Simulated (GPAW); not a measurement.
AlP (F-43m): refractive index against wavelength

The refractive index of AlP (F-43m) below the direct gap (3.34 eV on the mesh) is read from one computed spectrum, n = √(Re ε).

Cell: a, b, c = 3.854, 3.854, 3.854 Å (primitive vectors), 2 atoms.

Method: GPAW 26.7.0, PBE, RPA, k-mesh 16×16×16, local fields up to 50 eV, Lorentzian half width 0.15 eV.

Launch of the response step: `OMP_NUM_THREADS=1 python df.py`. The run took 54 s, its band step included, on 1 thread of Arm Neoverse V2 (shared host).

| wavelength (nm) | photon energy E (eV) | n |
| --- | --- | --- |
| 1550 | 0.800 | 2.7887 |
| 1310 | 0.946 | 2.8018 |
| 1064 | 1.165 | 2.8262 |
| 850 | 1.459 | 2.8689 |
| 700 | 1.771 | 2.9295 |
| 633 | 1.959 | 2.9749 |
| 532 | 2.331 | ? |

In the single-oscillator model n² − 1 = E₀E_d/(E₀² − E²), so 1/(n² − 1) = E₀/E_d − E²/(E₀E_d) is linear in E².

Working, on the rows shown:

| x = E² (eV²) | y = 1/(n² − 1) |
| --- | --- |
| 0.639837 | 0.147561 |
| 0.895757 | 0.145984 |
| 1.35784 | 0.143115 |
| 2.12762 | 0.138301 |
| 3.13716 | 0.131892 |
| 3.83641 | 0.127388 |

Means: x̄ = 1.9991, ȳ = 0.13904. Σ(x − x̄)(y − ȳ) = -0.05149, Σ(x − x̄)² = 8.164. Slope = -0.05149 / 8.164 = -0.006308; intercept = ȳ − slope · x̄ = 0.15165. Turned back into n, the line misses the rows shown by at most 0.00066.

Task: Fill in the last column of the withheld row.

Result: At x = 5.4314 the line gives y = 0.11739, that is 3.0852. The run gave 3.0917, so the extrapolation is off by 0.0065, 2 % of the range in the table.

Refitted with all rows, the slope is -0.006396 and the intercept 0.15179. These give E₀ = √(intercept/−slope) = 4.87 eV and E_d = E₀/intercept = 32.1 eV; E₀ is 1.5 times the direct gap. The electronic limit at long wavelengths, without lattice vibrations, is n = √(1 + 1/intercept) = 2.755. The cell comes from an older database entry, whose edges can be off by a per cent or so. Excitons are left out; PBE gaps are as a rule too small. The values come from a sum over the points of one k-mesh and carry its error, which grows as the direct gap shrinks.
